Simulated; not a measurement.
# The GaAs/GaP superlattice along [001]: levels across the interface, part 2 of 3

How do the two sides of the GaAs/GaP superlattice along [001] line up?

DFT, PBE, plane-wave PAW, default files, scalar-relativistic.

So far: The structure; Relaxing the atoms; Bands by layer.

**3. Bands by layer (continued)**

Maxima picked by a test of local sharpness, so broad peaks and shoulders can be missing; peaks within 0.45 eV of a curve's cut are left out. Valence peaks, by row:

```
photon energy (eV)  binding energy (eV)  height (% of the maximum within 13 eV)  main shell  its share (%)
              21.2                10.55                                   11.43       Ga 4p          65.66
              21.2                6.499                                   46.16       As 4p          71.02
              21.2                2.799                                   93.49       As 4p          61.69
              21.2                2.599                                    93.3       As 4p          62.29
              21.2                2.049                                     100       As 4p          64.41
              21.2                1.449                                   81.47       As 4p          68.82
               150                14.85                                    2042       Ga 3d          99.87
               150                 10.8                                   49.92       Ga 3d          58.54
               150                6.599                                   28.53        P 3p           32.7
               150                3.749                                   23.15        P 3p          53.39
               150                2.799                                   30.71        P 3p          58.34
               150                2.049                                   31.37        P 3p          60.16
              1487                14.85                                    1174       Ga 3d          99.27
              1487                 10.7                                     100       As 4s           40.4
              1487                6.549                                   77.53       Ga 4s          54.25
              1487                3.399                                   49.51       As 4p          44.43
              1487                2.799                                   64.38       As 4p           47.4
              1487                2.049                                   64.02       As 4p          53.23
              1487                1.449                                    50.4       As 4p          58.85
              5415                14.85                                   144.9       Ga 3d          93.56
              5415                 10.7                                     100       As 4s          58.85
              5415                6.549                                   80.25       Ga 4s          73.38
              5415                3.649                                   31.52       As 4p          36.38
              5415                2.799                                   38.81       As 4p           44.8
              5415                2.049                                    35.8       As 4p          54.24
              5415                1.399                                   27.32       As 4p          62.66
              5950                14.85                                   122.6       Ga 3d           92.4
              5950                 10.7                                     100       As 4s          59.84
              5950                6.549                                   80.12       Ga 4s          74.52
              5950                3.649                                   30.31       As 4p          35.24
              5950                2.799                                   36.98       As 4p          43.78
              5950                2.049                                   33.81       As 4p          53.48
              5950                1.399                                   25.69       As 4p          62.06
```

The planar mean, electrostatic potential oscillates, so the rows of the table below give means over windows of 3.03 Å about each position, cut where the curve ends. Its maxima inside the range that stand out by 2 % of the span (Å: eV): 1.4: -0.482, 4.5: -0.453, 7.5: -0.453, 10.5: -0.480, 12.4: -2.79, 14.3: -2.77, 15.3: -2.77, 17.0: -2.77, 18.0: -2.77, 19.7: -2.77, 20.7: -2.77, 22.6: -2.79. Its minima: 3.0: -2.94, 6.1: -2.93, 8.9: -2.94, 12.0: -2.98, 13.4: -6.37, 14.7: -3.01, 16.1: -6.40, 17.6: -3.01, 18.9: -6.40, 20.3: -3.01, 21.6: -6.36.

From the valence-band maximum. The planar mean, electrostatic potential by z; means over each step:

```
z (Å)  planar mean, electrostatic potential (eV)
 1.51                                      -2.10
 4.54                                      -2.09
 7.58                                      -2.09
10.61                                      -2.10
13.64                                      -3.82
16.67                                      -3.82
19.70                                      -3.88
22.73                                      -4.43
```

Shapes are the site's partial DOS without matrix elements, which overweights lines from ligand s bands. The intensity by emission energy less the core level's binding energy, zero at the valence-band maximum; read off at these points; 7 of 15 lines; values in % of the unpolarised maximum:

```
emission energy less the core level's binding energy (eV)  Ga K-beta valence  Ga K-beta valence, E along x  Ga K-beta valence, E along y  Ga K-beta valence, E along z  Ga L3-N1  As K-beta valence  As K-beta valence, E along x
                                                    -16.0               4.34                          4.24                          4.24                          4.54      2.01               2.63                          2.57
                                                    -15.0               6.32                          6.17                          6.17                          6.63      3.27               3.50                          3.41
                                                    -14.0               9.10                          8.86                          8.86                          9.58      5.58               3.86                          3.77
                                                    -13.0               15.6                          15.1                          15.1                          16.5      13.9               4.39                          4.29
                                                    -12.0               28.1                          27.3                          27.3                          29.9      29.1               5.64                          5.50
                                                    -11.0               40.3                          39.0                          39.0                          42.9      35.1               7.01                          6.82
                                                    -10.7               41.2                          40.0                          40.0                          43.7      32.7               7.38                          7.17
                                                    -10.0               36.0                          35.1                          35.1                          37.7      21.5               8.38                          8.08
                                                     -9.0               22.6                          22.2                          22.2                          23.3      13.2               11.5                          10.9
                                                     -8.0               18.5                          18.3                          18.3                          19.1      23.6               19.3                          18.1
                                                     -7.0               24.1                          23.8                          23.8                          24.7      79.3               34.2                          32.3
                                                     -6.0               31.4                          30.9                          30.9                          32.2      85.7               44.8                          43.3
                                                     -5.0               42.8                          42.1                          42.1                          44.1      43.2               50.1                          49.1
                                                     -4.0               72.4                          71.3                          71.3                          74.6      27.4               68.5                          67.6
                                                     -3.0               97.8                          96.3                          96.3                           101      21.8               92.4                          91.5
                                                     -2.7               99.9                          98.4                          98.4                           103      19.7               97.1                          96.4
                                                     -2.6               99.9                          98.5                          98.5                           103      18.9               98.2                          97.7
                                                     -2.0               92.4                          91.6                          91.6                          94.0      14.0               99.1                           100
                                                     -1.0               60.0                          60.7                          60.7                          58.6      6.96               78.3                          83.0
                                                      0.0               29.2                          30.0                          30.0                          27.6      2.93               44.6                          48.9
                                                      1.0               14.4                          14.6                          14.6                          13.8      1.70               22.2                          24.2
```

Sums over each group's atoms; left-over states aren't shared out by site. Site centres, by row:

```
      group  element  shell  occupied states  centre of occupied part (eV)  centre up to the window's top (eV)
GaAs middle       As     4s            1.459                        -10.27                              -8.354
GaAs middle       As     4p            3.554                        -3.301                              -2.471
GaAs middle       Ga     4s            1.118                        -7.008                              -4.148
GaAs middle       Ga     4p            1.839                        -4.764                              -2.728
GaAs middle       Ga     3d            9.986                        -14.75                              -14.74
 GaP middle        P     3s            1.338                        -9.949                              -7.688
 GaP middle        P     3p            3.664                        -3.594                              -2.742
 GaP middle       Ga     4s            1.091                        -7.419                              -4.294
 GaP middle       Ga     4p            1.872                        -5.264                              -3.202
 GaP middle       Ga     3d            9.985                        -14.83                              -14.82
other atoms       Ga     4s            6.624                        -7.213                              -4.225
other atoms       Ga     4p            11.14                        -5.016                              -2.969
other atoms       Ga     3d            59.91                        -14.79                              -14.78
other atoms       As     4s            4.373                        -10.28                              -8.349
other atoms       As     4p            10.67                          -3.3                              -2.485
other atoms        P     3s            4.018                        -9.944                              -7.699
other atoms        P     3p            10.98                        -3.596                              -2.731
```

Window up to 3.4 eV. Shell moments, by row:

```
element  shell  occupied states an atom  centre of occupied part (eV)  rms width of occupied part (eV)  centre up to the window's top (eV)  rms width up to the window's top (eV)
     Ga     4s                    1.104                        -7.212                            2.812                              -4.224                                  5.029
     Ga     4p                    1.856                        -5.016                            3.718                              -2.968                                  4.609
     Ga     3d                    9.985                        -14.79                           0.7687                              -14.78                                 0.8573
     As     4s                    1.458                        -10.28                            2.575                              -8.351                                  5.133
     As     4p                    3.556                          -3.3                            2.366                              -2.482                                   2.99
      P     3s                    1.339                        -9.945                            2.602                              -7.696                                  5.314
      P     3p                    3.662                        -3.596                            2.318                              -2.733                                  3.025
```

Shapes are the site's partial DOS without matrix elements, which overweights lines from ligand s bands. Emission peaks, by row:

```
                        line  energy (eV)  height (%)
           Ga K-beta valence        -10.7       41.27
           Ga K-beta valence       -2.649         100
Ga K-beta valence, E along x        -10.7       40.02
Ga K-beta valence, E along x       -2.649       98.53
Ga K-beta valence, E along y        -10.7       40.02
Ga K-beta valence, E along y       -2.649       98.53
Ga K-beta valence, E along z       -10.75       43.77
Ga K-beta valence, E along z       -2.699         103
                    Ga L3-N1       -11.15       35.44
                    Ga L3-N1       -6.499         100
           As K-beta valence       -2.249         100
As K-beta valence, E along x       -2.149       100.4
As K-beta valence, E along y       -2.149       100.4
As K-beta valence, E along z       -2.399       99.92
                    As L3-N1       -10.85         100
                    As L3-N1       -5.949       14.88
                    P K-beta       -6.499       39.68
                    P K-beta       -2.399         100
         P K-beta, E along x       -6.499       39.42
         P K-beta, E along x       -2.399       100.5
         P K-beta, E along y       -6.499       39.42
         P K-beta, E along y       -2.399       100.5
         P K-beta, E along z       -6.499       40.21
         P K-beta, E along z       -2.499       99.14
                      P L2,3       -14.95        8.43
                      P L2,3       -10.45         100
                      P L2,3       -6.199       14.55
```

The spectra weight each projected shell by its atomic cross section (Dirac–Hartree–Slater) and angular factor, for linear light with the analyser at 0° from the polarisation. Broadening, on top of any smearing of the DOS itself: a Gaussian of 0.15 eV and a Lorentzian of 0.05 eV plus 0.05 times the binding energy (full widths), Fermi edge at 300 K. Curves are cut 10 eV under the photon energy, above any shell that the free atom's threshold puts out of reach, or at the lower edge of the window: 11.2 eV at 21.2 eV, 16.8 eV at 150 eV, 16.8 eV at 1486.7 eV, 16.8 eV at 5414.7 eV and 16.8 eV at 5950 eV. Dipole terms alone, which is rough above 3 keV; no background, satellites or final-state effects.

Share of each shell in the spectrum's area (%), by photon energy:

```
shell  21.2 eV  150 eV  1486.7 eV  5414.7 eV  5950 eV
Ga 4s      0.2     0.7        4.9       21.9     23.4
Ga 4p     17.2     0.3        2.6        4.2      4.2
Ga 3d      0.0    94.4       75.9       28.1     24.8
As 4s      0.1     0.7        5.1       23.6     25.3
As 4p     62.9     0.6        6.2       11.2     11.0
 P 3s      1.1     1.0        3.8       10.1     10.4
 P 3p     18.5     2.3        1.5        0.9      0.8
```

Cross sections used, in Mb an electron:

```
shell  21.2 eV  150 eV  1486.7 eV  5414.7 eV  5950 eV
Ga 4s   0.0091   0.022     5.8e-4     4.1e-5   3.3e-5
Ga 4p     0.35  0.0076     2.1e-4     6.6e-6   5.0e-6
Ga 3d        -    0.57     0.0015     1.1e-5   7.6e-6
As 4s   0.0061   0.034     9.1e-4     6.7e-5   5.4e-5
As 4p      1.3   0.017     5.2e-4     1.8e-5   1.3e-5
 P 3s    0.075   0.054     7.5e-4     3.1e-5   2.4e-5
 P 3p     0.40   0.052     1.6e-4     2.0e-6   1.5e-6
```

Regions along c: GaAs middle from 3.1 to 7.4 Å, GaP middle from 14.7 to 18.9 Å.

States with weight above 0.08 nearest the zero at M of the zone, within the window kept, -7.2 to 3.7 eV (levels that the program groups as degenerate share a row):

```
E (eV)  weight, total  weight, GaAs middle  weight, GaP middle
 -2.96           2.00                 0.54                0.20
  1.22           2.00                 0.37                0.35
  1.36           1.00                 0.15                0.16
  1.36           1.00                 0.21                0.21
  2.22           2.00                 0.35                0.21
  2.24           2.00                 0.37                0.55
  2.36           1.00                 0.12                0.12
  2.36           1.00                 0.29                0.26
  2.36           1.00                 0.28                0.28
  2.37           1.00                 0.05                0.06
```

States with weight above 0.08 nearest the zero at Γ of the zone, within the window kept, -7.2 to 3.7 eV (levels that the program groups as degenerate share a row):

```
E (eV)  weight, total  weight, GaAs middle  weight, GaP middle
 -1.74           2.00                 0.55                0.35
 -1.62           2.00                 0.30                0.31
 -0.81           2.00                 0.32                0.71
 -0.65           2.00                 0.29                0.09
 -0.46           1.00                 0.18                0.19
  0.00           2.00                 0.64                0.12
  0.88           1.00                 0.21                0.15
  1.42           1.00                 0.00                0.46
  1.46           1.00                 0.01                0.44
  1.70           1.00                 0.13                0.08
```

The largest force component on a free atom is 0.001 eV/Å, so the atoms are at rest for these settings too.

Run time: 2.2 min on 4 threads of Arm Neoverse V1, shared host (SCF, states at listed k-points, fields at the nuclei and DOS, PBE, Ga2AsP, 16 atoms, k-mesh 6×6×1, cutoff 420 eV, dense mesh 10×10×2).

(Continued in part 3 of 3.)

[Logs are printed without paths, hosts, clocks, repeated set-up lines and the standing remarks that a program may print on its own settings, such as how far it seeks lower states.]

[Hosts, paths, dates, database ids (printed as entryN), source tags and the programs' standing remarks are cut or masked in the printed files.]

[Maps of the electrostatic potential energy from the program leave out the sawtooth potential of an applied field or a dipole correction, so their vacuum need not be flat; work functions include it.]
